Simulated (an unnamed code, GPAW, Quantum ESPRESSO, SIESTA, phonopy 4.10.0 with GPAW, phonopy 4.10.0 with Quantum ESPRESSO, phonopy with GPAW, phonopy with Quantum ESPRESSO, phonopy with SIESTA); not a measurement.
# Mg (Magnesium): bases and programs for finite displacements

How far do programs and bases agree on the phonons of Mg (Magnesium)?

Program: Quantum ESPRESSO 7.5. Level of theory: DFT LDA, scalar-relativistic, plane waves, JTH PAW pseudopotentials (first level). Results are calculated unless marked as measured.

This is a report of a sequence of runs, with most program output left out.

## 1. Starting point

It takes space group P6_3/mmc (No. 194, hexagonal). Conventional cell: a = 3.209 Å, b = 3.209 Å, c = 5.210 Å, α = 90.00°, β = 90.00°, γ = 120.00°. Nearest to Mg lie 12 Mg at 3.20 to 3.21 Å.

## 2. A probe with smearing

A cheap run with smearing and empty bands tells whether the crystal has a gap, which sets the smearing width and the k meshes later on.

This step: DFT LDA, scalar-relativistic, plane waves, PAW; PAW set soft_1 (unnamed code).

File input.yaml:

```yaml
crystal:
  lattice:
    - [3.2093, 0.0, 0.0]
    - [-1.60465, 2.7793353284, 0.0]
    - [0.0, 0.0, 5.2103]
  atoms:
    - { symbol: Mg, position: [0.3333333333, 0.6666666667, 0.25] }
    - { symbol: Mg, position: [0.6666666667, 0.3333333333, 0.75] }
kpoints:
  mp_grid: { grid: [6, 6, 4] }
hamiltonian:
  xc: lda
  pseudopotentials: { kind: paw, paw: { folder: soft_1 }, xc_functional: pbe }
scf:
  occupations: { method: gaussian, width: 0.1 }
output:
  forces: true
  stress: true
  eigenvalues: true
```

Run with:

```sh
> dft run input.yaml --threads 4 --pin off --max-ram 9216MiB --backend cpu --events-out ev --progress --plain --runs-dir out
```

It took 0.46 s on 4 threads of Arm Neoverse V2, shared host; peak memory 0.25 GiB.

Worked out from the results:

```yaml
pressure: -2.485 GPa
volume_per_atom: 23.24 Å³
gap_on_the_k_mesh: 0 eV
```

No gap opens on this mesh, so smearing is kept; the start stands at -2.5 GPa.

## 3. The level's own cell, Quantum ESPRESSO LDA

A level has its own equilibrium cell, which is sought here; levels that aren't relaxed below take the first one's cell. Plane waves with JTH PAW potentials: the basis doesn't move with the atoms and converges with the cutoff.

This step: DFT LDA, scalar-relativistic, plane waves, JTH PAW pseudopotentials (Quantum ESPRESSO 7.5).

File relax.py:

```python
import os
import numpy as np
from ase.io import read, write
from ase.calculators.espresso import Espresso, EspressoProfile
from ase.constraints import FixSymmetry
from ase.optimize import BFGS
from ase.filters import FrechetCellFilter

def calculator(label):
    return Espresso(profile=EspressoProfile(command='mpirun -n 4 pw.x -nk 4', pseudo_dir=os.path.abspath('pseudo')), directory=label,
                    pseudopotentials={'Mg': 'Mg.upf'}, kpts=(16, 16, 8),
                    input_data=dict(ecutwfc=68.0, ecutrho=340.0, occupations='smearing', smearing='fd', degauss=0.00735, conv_thr=1e-10,
                                    mixing_beta=0.7, electron_maxstep=200, tprnfor=True, tstress=True))

atoms = read('POSCAR')
atoms.set_constraint(FixSymmetry(atoms, symprec=1e-3))
atoms.calc = calculator('relax')
opt = BFGS(FrechetCellFilter(atoms), trajectory='relax.traj')
if not opt.run(fmax=0.002, steps=80):
    raise RuntimeError('relaxation not converged')
print('cell', atoms.cell.cellpar().round(4), 'volume per atom', round(atoms.get_volume() / len(atoms), 4))
```

File POSCAR:

```
Mg
 1.0000000000000000
     3.2092999999999998    0.0000000000000000    0.0000000000000000
    -1.6046499999999999    2.7793353284000002    0.0000000000000000
     0.0000000000000000    0.0000000000000000    5.2103000000000002
 Mg 
   2
Direct
  0.3333333333000000  0.6666666667000000  0.2500000000000000
  0.6666666667000000  0.3333333333000000  0.7500000000000000
```

Run with:

```sh
> python relax.py
```

The steps of the relaxation:

```tsv
step	energy less that of the first step (eV)	volume (Å³)
1	0.0000	46.47
2	-0.0048	46.13
3	-0.0240	43.17
4	-0.0242	43.39
5	-0.0242	43.38
6	-0.0242	43.33
7	-0.0242	43.36
8	-0.0242	43.37
```

```tsv
conventional cell, symmetrised	before	after	change
a (Å)	3.209	3.144	-2.0 %
b (Å)	3.209	3.144	-2.0 %
c (Å)	5.210	5.068	-2.7 %
volume (Å³/atom)	23.24	21.69	-6.7 %
```

Final coordinates:

```cif
data_structure
_symmetry_space_group_name_H-M 'P 1'
_symmetry_Int_Tables_number 1
_cell_length_a 3.1437
_cell_length_b 3.1437
_cell_length_c 5.0677
_cell_angle_alpha 90.000
_cell_angle_beta 90.000
_cell_angle_gamma 120.000
_cell_volume 43.37
loop_
_atom_site_label
_atom_site_type_symbol
_atom_site_fract_x
_atom_site_fract_y
_atom_site_fract_z
_atom_site_occupancy
Mg1 Mg 0.33333 0.66667 0.25000 1
Mg2 Mg 0.66667 0.33333 0.75000 1
```

Numbers from this step:

```yaml
volume_per_atom: 21.69 Å³
```

The cutoff is raised for this step, since the stress converges more slowly than the forces and a low one would shrink the cell.

## 4. Forces on displaced supercells, Quantum ESPRESSO LDA (own cell)

Moving one atom of a 2×2×2 supercell by 0.02 Å and reading all forces gives a row of force constants; symmetry keeps the number of cells small.

File forces.py:

```python
import os
import numpy as np
from ase.io import read, write
from ase.calculators.espresso import Espresso, EspressoProfile
from glob import glob

def calculator(label):
    return Espresso(profile=EspressoProfile(command='mpirun -n 4 pw.x -nk 4', pseudo_dir=os.path.abspath('pseudo')), directory=label,
                    pseudopotentials={'Mg': 'Mg.upf'}, kpts=(7, 7, 4),
                    input_data=dict(ecutwfc=50.0, ecutrho=250.0, occupations='smearing', smearing='fd', degauss=0.00735, conv_thr=1e-10,
                                    mixing_beta=0.7, electron_maxstep=200, tprnfor=True, tstress=False))

forces = []
for name in sorted(glob('POSCAR-*')):
    atoms = read(name, format='vasp')
    atoms.calc = calculator(name.replace('POSCAR', 'disp'))
    forces.append(atoms.get_forces())
    print(name, 'energy', round(atoms.get_potential_energy(), 6), 'eV  largest force', round(float(abs(forces[-1]).max()), 5), 'eV/A', flush=True)
np.save('forces.npy', np.array(forces))
```

File POSCAR:

```
Mg
 1.0000000000000000
     3.1437106336327205    0.0000000000000000    0.0000000000000000
    -1.5718553168163607    2.7225332708732100    0.0000000000000000
     0.0000000000000000    0.0000000000000000    5.0677236999999993
 Mg 
   2
Direct
  0.3333333333333333  0.6666666666666666  0.2500000000000000
  0.6666666666666666  0.3333333333333333  0.7500000000000001
```

File displace.py:

```python
import phonopy
from phonopy.interface.calculator import read_crystal_structure, write_supercells_with_displacements

cell, info = read_crystal_structure('POSCAR', interface_mode='vasp')
ph = phonopy.Phonopy(cell, supercell_matrix=[2, 2, 2], primitive_matrix='P')
ph.generate_displacements(distance=0.02)
write_supercells_with_displacements('vasp', ph.supercell, ph.supercells_with_displacements)
ph.save('phonopy_disp.yaml')
print(len(ph.supercells_with_displacements), 'displaced supercells of', len(ph.supercell), 'atoms')
```

Run with:

```sh
> python displace.py
> python forces.py
```

The largest force component is 0.051 eV/Å. The forces are taken at 50 Ry, well under the cutoff of the relaxation, so they carry a larger basis error.

## 5. From forces to phonons, Quantum ESPRESSO LDA (own cell)

Forces over shifts give the constants, symmetry fills in the rest, and the drift of the forces is removed so that the acoustic modes vanish at Γ. Only wavevectors that fit the supercell are exact.

File phonons.py:

```python
import numpy as np
import phonopy

ph = phonopy.load('phonopy_disp.yaml', produce_fc=False, is_nac=False)
f = np.load('forces.npy')
ph.forces = f - f.mean(axis=1, keepdims=True)
ph.produce_force_constants()
ph.symmetrize_force_constants()
ph.run_mesh([2, 2, 2], is_gamma_center=True)
for q, w, x in zip(ph.mesh.qpoints, ph.mesh.weights, ph.mesh.frequencies):
    print('q', np.round(q, 4), 'weight', w, 'THz', np.round(x, 3))
ph.run_mesh([15, 15, 15], is_gamma_center=True)
ph.run_thermal_properties(temperatures=[100, 300], cutoff_frequency=0.05)
for t, F, S, C in zip(*ph.thermal_properties.thermal_properties):
    print(f'T {t:.0f} K  F {F:.3f} kJ/mol  S {S:.3f} J/K/mol  Cv {C:.3f} J/K/mol')
```

Run with:

```sh
> python phonons.py
```

Worked out from the results:

```
share of modes beyond 3i cm⁻¹ on the dense interpolated mesh       : 0
lowest frequency on the path                                       : 0 cm⁻¹
highest optical zone-centre mode (no LO-TO term)                   : 257.3 cm⁻¹
lowest optical zone-centre mode                                    : 130.4 cm⁻¹
lowest mode on the q mesh (acoustic ones at the zone centre apart) : 96.25 cm⁻¹
```

No LO-TO term; unit eigenvectors of the mass-weighted matrix. Modes at Γ:

```tsv
mode	frequency (cm⁻¹)
1	0.0
2	0.0
3	0.0
4	130.4
5	130.4
6	257.3
```

Displacements in mode 4 (130.4 cm⁻¹), the largest set to 1:
```
Mg1 -0.08 -1.00  0.00
Mg2  0.08  1.00  0.00
```

Displacements in mode 6 (257.3 cm⁻¹), the largest set to 1:
```
Mg1  0.00  0.00  1.00
Mg2  0.00  0.00 -1.00
```

Frequencies (cm⁻¹) at each irreducible wavevector; negative means imaginary. Frequencies by wavevector:

```tsv
q (fractions)	star	mode 1	mode 2	mode 3	mode 4	mode 5	mode 6
0 0 0	1	0	0	0	130.4	130.4	257.3
-0.5 0 0	3	124.8	138.7	188.9	208.3	227.6	240
0 0 -0.5	1	96.25	96.25	96.25	96.25	189.9	189.9
-0.5 0 -0.5	3	158	158	162.1	162.1	251.5	251.5
```

Phonopy, no LO-TO term. Phonon branches along the path, in cm⁻¹:

```tsv
point	branch 1	branch 2	branch 3	branch 4	branch 5	branch 6
Γ	0	0	0	130	130	257
halfway	84	88	158	162	196	240
M	125	139	189	208	228	240
halfway	150	152	200	200	221	236
K	176	176	186	210	210	232
halfway	97	112	158	187	202	234
Γ	0	0	0	130	130	257
halfway	54	54	106	122	122	241
A	96	96	96	96	190	190
halfway	131	131	150	150	212	212
L	158	158	162	162	252	252
halfway	150	150	187	187	246	246
H	148	148	209	209	237	237
halfway	138	138	160	160	218	218
A	96	96	96	96	190	190
jump to L	158	158	162	162	252	252
halfway	135	144	180	189	238	250
M	125	139	189	208	228	240
jump to H	148	148	209	209	237	237
halfway	160	160	192	225	226	226
K	176	176	186	210	210	232
```

The lowest mode on the 2×2×2 mesh, acoustic ones at Γ apart, lies at 96 cm⁻¹.

## 6. The level's own cell, GPAW LDA

A level has its own equilibrium cell, which is sought here; levels that aren't relaxed below take the first one's cell. Plane waves don't move with the atoms and converge with the cutoff; the PAW setups add fixed atomic parts.

This step: DFT LDA, scalar-relativistic, plane waves, GPAW PAW setups (GPAW 26.7.0).

File relax.py:

```python
import os
import numpy as np
from ase.io import read, write
from gpaw import GPAW, PW, FermiDirac
from ase.constraints import FixSymmetry
from ase.optimize import BFGS
from ase.filters import FrechetCellFilter

def calculator(label):
    return GPAW(mode=PW(850), xc='LDA', kpts={'size': (16, 16, 8), 'gamma': True}, occupations=FermiDirac(0.1),
                convergence={'forces': 1e-4, 'density': 1e-7}, maxiter=200, txt=label + '.txt')

atoms = read('POSCAR')
atoms.set_constraint(FixSymmetry(atoms, symprec=1e-3))
atoms.calc = calculator('relax')
opt = BFGS(FrechetCellFilter(atoms), trajectory='relax.traj')
if not opt.run(fmax=0.002, steps=80):
    raise RuntimeError('relaxation not converged')
print('cell', atoms.cell.cellpar().round(4), 'volume per atom', round(atoms.get_volume() / len(atoms), 4))
```

POSCAR is that of step 4.

Run with:

```sh
> mpirun -n 4 gpaw python relax.py
```

Little changed from the start: no atom moved by 0.005 Å and no cell edge by 0.1 %.

Worked out from the results:

| Property | Result |
| --- | --- |
| volume per atom | 21.63 Å³ |

Its volume is 0.3 % below that of the first level. The cutoff is raised for this step, since the stress converges more slowly than the forces and a low one would shrink the cell.

## 7. Forces on displaced supercells, GPAW LDA (own cell)

File forces.py:

```python
import os
import numpy as np
from ase.io import read, write
from gpaw import GPAW, PW, FermiDirac
from glob import glob
from ase.parallel import parprint, world

def calculator(label):
    return GPAW(mode=PW(650), xc='LDA', kpts={'size': (7, 7, 4), 'gamma': True}, occupations=FermiDirac(0.1),
                convergence={'forces': 1e-4, 'density': 1e-7}, maxiter=200, txt=label + '.txt')

forces = []
for name in sorted(glob('POSCAR-*')):
    atoms = read(name, format='vasp')
    atoms.calc = calculator(name.replace('POSCAR', 'disp'))
    forces.append(atoms.get_forces())
    parprint(name, 'energy', round(atoms.get_potential_energy(), 6), 'eV  largest force', round(float(abs(forces[-1]).max()), 5), 'eV/A', flush=True)
if world.rank == 0:
    np.save('forces.npy', np.array(forces))
```

File POSCAR:

```
Mg
 1.0000000000000000
     3.1411221875342776    0.0000000000000000    0.0000000000000000
    -1.5705610937671390    2.7202916107956319    0.0000000000000000
     0.0000000000000000    0.0000000000000000    5.0633115999999996
 Mg 
   2
Direct
  0.3333333333333333  0.6666666666666666  0.2500000000000000
  0.6666666666666666  0.3333333333333333  0.7500000000000001
```

displace.py is that of step 4.

Run with:

```sh
> python displace.py
> mpirun -n 4 gpaw python forces.py
```

Hardware: 4 MPI ranks.

Numbers from this step:

| Quantity | Value |
| --- | --- |
| net force left over, by displaced cell | 1.00e-5 eV/Å |

The largest force component is 0.051 eV/Å. The forces are taken at 650 eV, well under the cutoff of the relaxation, so they carry a larger basis error.

## 8. From forces to phonons, GPAW LDA (own cell)

phonons.py is that of step 5.

Run with:

```sh
> python phonons.py
```

Worked out from the results:

| Item | Value |
| --- | --- |
| highest optical zone-centre mode (no LO-TO term) | 258.6 cm⁻¹ |
| lowest optical zone-centre mode | 130.9 cm⁻¹ |
| lowest mode on the q mesh (acoustic ones at the zone centre apart) | 97.07 cm⁻¹ |

No LO-TO term; unit eigenvectors of the mass-weighted matrix. Modes at Γ:

```tsv
mode	frequency (cm⁻¹)
1	0.0
2	0.0
3	0.0
4	130.9
5	130.9
6	258.6
```

Frequencies (cm⁻¹) at each irreducible wavevector; negative means imaginary. Frequencies by wavevector:

```tsv
q (fractions)	star	mode 1	mode 2	mode 3	mode 4	mode 5	mode 6
0 0 0	1	0	0	0	130.9	130.9	258.6
-0.5 0 0	3	125.4	138.4	189.4	208.1	228.1	239.9
0 0 -0.5	1	97.07	97.07	97.07	97.07	190	190
-0.5 0 -0.5	3	158.5	158.5	162.2	162.2	251.7	251.7
```

Phonopy, no LO-TO term. The phonon branches at the labelled points (cm⁻¹):

```tsv
point	branch 1	branch 2	branch 3	branch 4	branch 5	branch 6
Γ	0	0	0	131	131	259
halfway	84	89	158	163	196	240
M	125	138	189	208	228	240
halfway	149	153	200	201	221	236
K	176	176	186	210	210	232
halfway	96	112	158	187	202	234
Γ	0	0	0	131	131	259
halfway	54	54	106	123	123	242
A	97	97	97	97	190	190
halfway	131	131	151	151	212	212
L	158	158	162	162	252	252
halfway	150	150	187	187	246	246
H	149	149	209	209	237	237
halfway	138	138	160	160	218	218
A	97	97	97	97	190	190
jump to L	158	158	162	162	252	252
halfway	135	144	180	189	238	250
M	125	138	189	208	228	240
jump to H	149	149	209	209	237	237
halfway	160	160	193	226	227	227
K	176	176	186	210	210	232
```

The highest mode goes from 257.3 cm⁻¹ in the first level to 258.6 cm⁻¹, in a cell 0.3 % smaller.

## 9. The two compared: Quantum ESPRESSO LDA JTH PAW 50 (own cell) and GPAW LDA 650 (own cell)

Modes are matched by rank at each shared wavevector, so modes of unlike symmetry can be paired where their order differs.

Numbers from this step:

```yaml
root_mean_square_difference: 0.56 cm⁻¹
largest_difference: 1.3 cm⁻¹
root_mean_square_difference_on_the_path: 0.4 cm⁻¹
largest_difference_on_the_path: 1.3 cm⁻¹
```

The 12 of 21 modes that differ most. Frequencies side by side:

```tsv
q (reciprocal lattice)	mode	Quantum ESPRESSO LDA JTH PAW 50 (own cell) (cm⁻¹)	GPAW LDA 650 (own cell) (cm⁻¹)
0 0 0	4	130.4	130.9
0 0 0	5	130.4	130.9
0 0 0	6	257.3	258.6
-0.5 0 0	1	124.8	125.4
-0.5 0 0	3	188.9	189.4
-0.5 0 0	5	227.6	228.1
0 0 -0.5	1	96.25	97.07
0 0 -0.5	2	96.25	97.07
0 0 -0.5	3	96.25	97.07
0 0 -0.5	4	96.25	97.07
-0.5 0 -0.5	1	158	158.5
-0.5 0 -0.5	2	158	158.5
```

Lines: Quantum ESPRESSO LDA JTH PAW 50 (own cell). Phonon branches along the path, in cm⁻¹:

(Unchanged from step 5.)

The same for GPAW LDA 650 (own cell):

```tsv
point	branch 1	branch 2	branch 3	branch 4	branch 5	branch 6
Γ	0	0	0	131	131	259
M	125	138	189	208	228	240
K	176	176	186	210	210	232
Γ	0	0	0	131	131	259
A	97	97	97	97	190	190
L	158	158	162	162	252	252
H	149	149	209	209	237	237
A	97	97	97	97	190	190
L	158	158	162	162	252	252
M	125	138	189	208	228	240
H	149	149	209	209	237	237
K	176	176	186	210	210	232
```

Differences on the mesh leave out the acoustic modes at Γ and count each listed wavevector once.

The largest difference on the solved modes is 1.30 cm⁻¹, 0.51 % of the first level's highest frequency.

## 10. Relaxing the cell, SIESTA LDA DZP

A level has its own equilibrium cell, which is sought here; levels that aren't relaxed below take the first one's cell. Strictly confined atomic orbitals (DZP) keep the basis small; forces then carry an error of the basis and a ripple from the real-space grid.

This step: DFT LDA, numerical atomic orbitals (DZP), PseudoDojo norm-conserving pseudopotentials converted to PSML (SIESTA 5.4.2).

File relax.py:

```python
import os
import numpy as np
from ase.io import read, write
from ase.units import Rydberg
from ase.calculators.siesta import Siesta
from ase.calculators.siesta.parameters import Species
from ase.constraints import FixSymmetry
from ase.optimize import BFGS
from ase.filters import FrechetCellFilter

def calculator(label):
    return Siesta(label='siesta', directory=label, command='mpirun -n 4 siesta < PREFIX.fdf > PREFIX.out', xc='PW92', basis_set='DZP',
                  energy_shift=0.005 * Rydberg, mesh_cutoff=800 * Rydberg, spin='non-polarized', pseudo_path=os.path.abspath('pseudo'), symlink_pseudos=True,
                  species=[Species(symbol=e, basis_set='DZP', pseudopotential=e + '.psml') for e in ['Mg']],
                  fdf_arguments={'kgrid.MonkhorstPack': ['16 0 0 0.0', '0 16 0 0.0', '0 0 8 0.0'], 'SCF.DM.Tolerance': 1e-6, 'MaxSCFIterations': 200, 'SCF.MustConverge': True,
                                 'ElectronicTemperature': '0.1 eV', 'SCF.Mixer.Weight': 0.2, 'SCF.Mixer.History': 8, 'Diag.ParallelOverK': True,
                                 'Grid.CellSampling': ['0.5 0.5 0.0', '0.5 0.0 0.5', '0.0 0.5 0.5']})

atoms = read('POSCAR')
atoms.set_constraint(FixSymmetry(atoms, symprec=1e-3))
atoms.calc = calculator('relax')
opt = BFGS(FrechetCellFilter(atoms), trajectory='relax.traj')
if not opt.run(fmax=0.002, steps=80):
    raise RuntimeError('relaxation not converged')
print('cell', atoms.cell.cellpar().round(4), 'volume per atom', round(atoms.get_volume() / len(atoms), 4))
```

File POSCAR:

```
Mg
 1.0000000000000000
     3.1437106336327205    0.0000000000000000    0.0000000000000000
    -1.5718553168163607    2.7225332708732100    0.0000000000000000
     0.0000000000000000    0.0000000000000000    5.0677236999999993
 Mg 
   2
Direct
  0.3333333333333333  0.6666666666666666  0.2500000000000000
  0.6666666666666666  0.3333333333333333  0.7500000000000001
```

Run with:

```sh
> python relax.py
```

Step by step:

```tsv
step	energy less that of the first step (eV)	volume (Å³)
1	0.0000	43.37
2	-0.0092	43.82
3	-0.0375	46.81
4	-0.0376	46.97
5	-0.0377	47.02
6	-0.0378	47.11
7	-0.0380	47.12
8	-0.0380	47.05
9	-0.0380	47.00
10	-0.0380	46.99
```

```tsv
conventional cell, symmetrised	before	after	change
a (Å)	3.144	3.214	+2.2 %
b (Å)	3.144	3.214	+2.2 %
c (Å)	5.068	5.253	+3.7 %
volume (Å³/atom)	21.69	23.50	+8.3 %
```

Final coordinates:

```cif
data_structure
_symmetry_space_group_name_H-M 'P 1'
_symmetry_Int_Tables_number 1
_cell_length_a 3.2139
_cell_length_b 3.2139
_cell_length_c 5.2531
_cell_angle_alpha 90.000
_cell_angle_beta 90.000
_cell_angle_gamma 120.000
_cell_volume 46.99
loop_
_atom_site_label
_atom_site_type_symbol
_atom_site_fract_x
_atom_site_fract_y
_atom_site_fract_z
_atom_site_occupancy
Mg1 Mg 0.33333 0.66667 0.25000 1
Mg2 Mg 0.66667 0.33333 0.75000 1
```

Numbers from this step:

| Property | Result |
| --- | --- |
| volume per atom | 23.50 Å³ |

Its volume is 8.3 % above that of the first level, more than one functional should allow: the basis or the potentials of one of the two are at fault.

[end of part 1 of 2]

[Host names and launcher messages were left out of these logs when they were recorded.]

[Logs are printed without paths, hosts, clocks, repeated set-up lines and the standing remarks that a program may print on its own settings, such as how far it seeks lower states.]

[Hosts, paths, dates, database ids (printed as entryN), source tags and the programs' standing remarks are cut or masked in the printed files.]
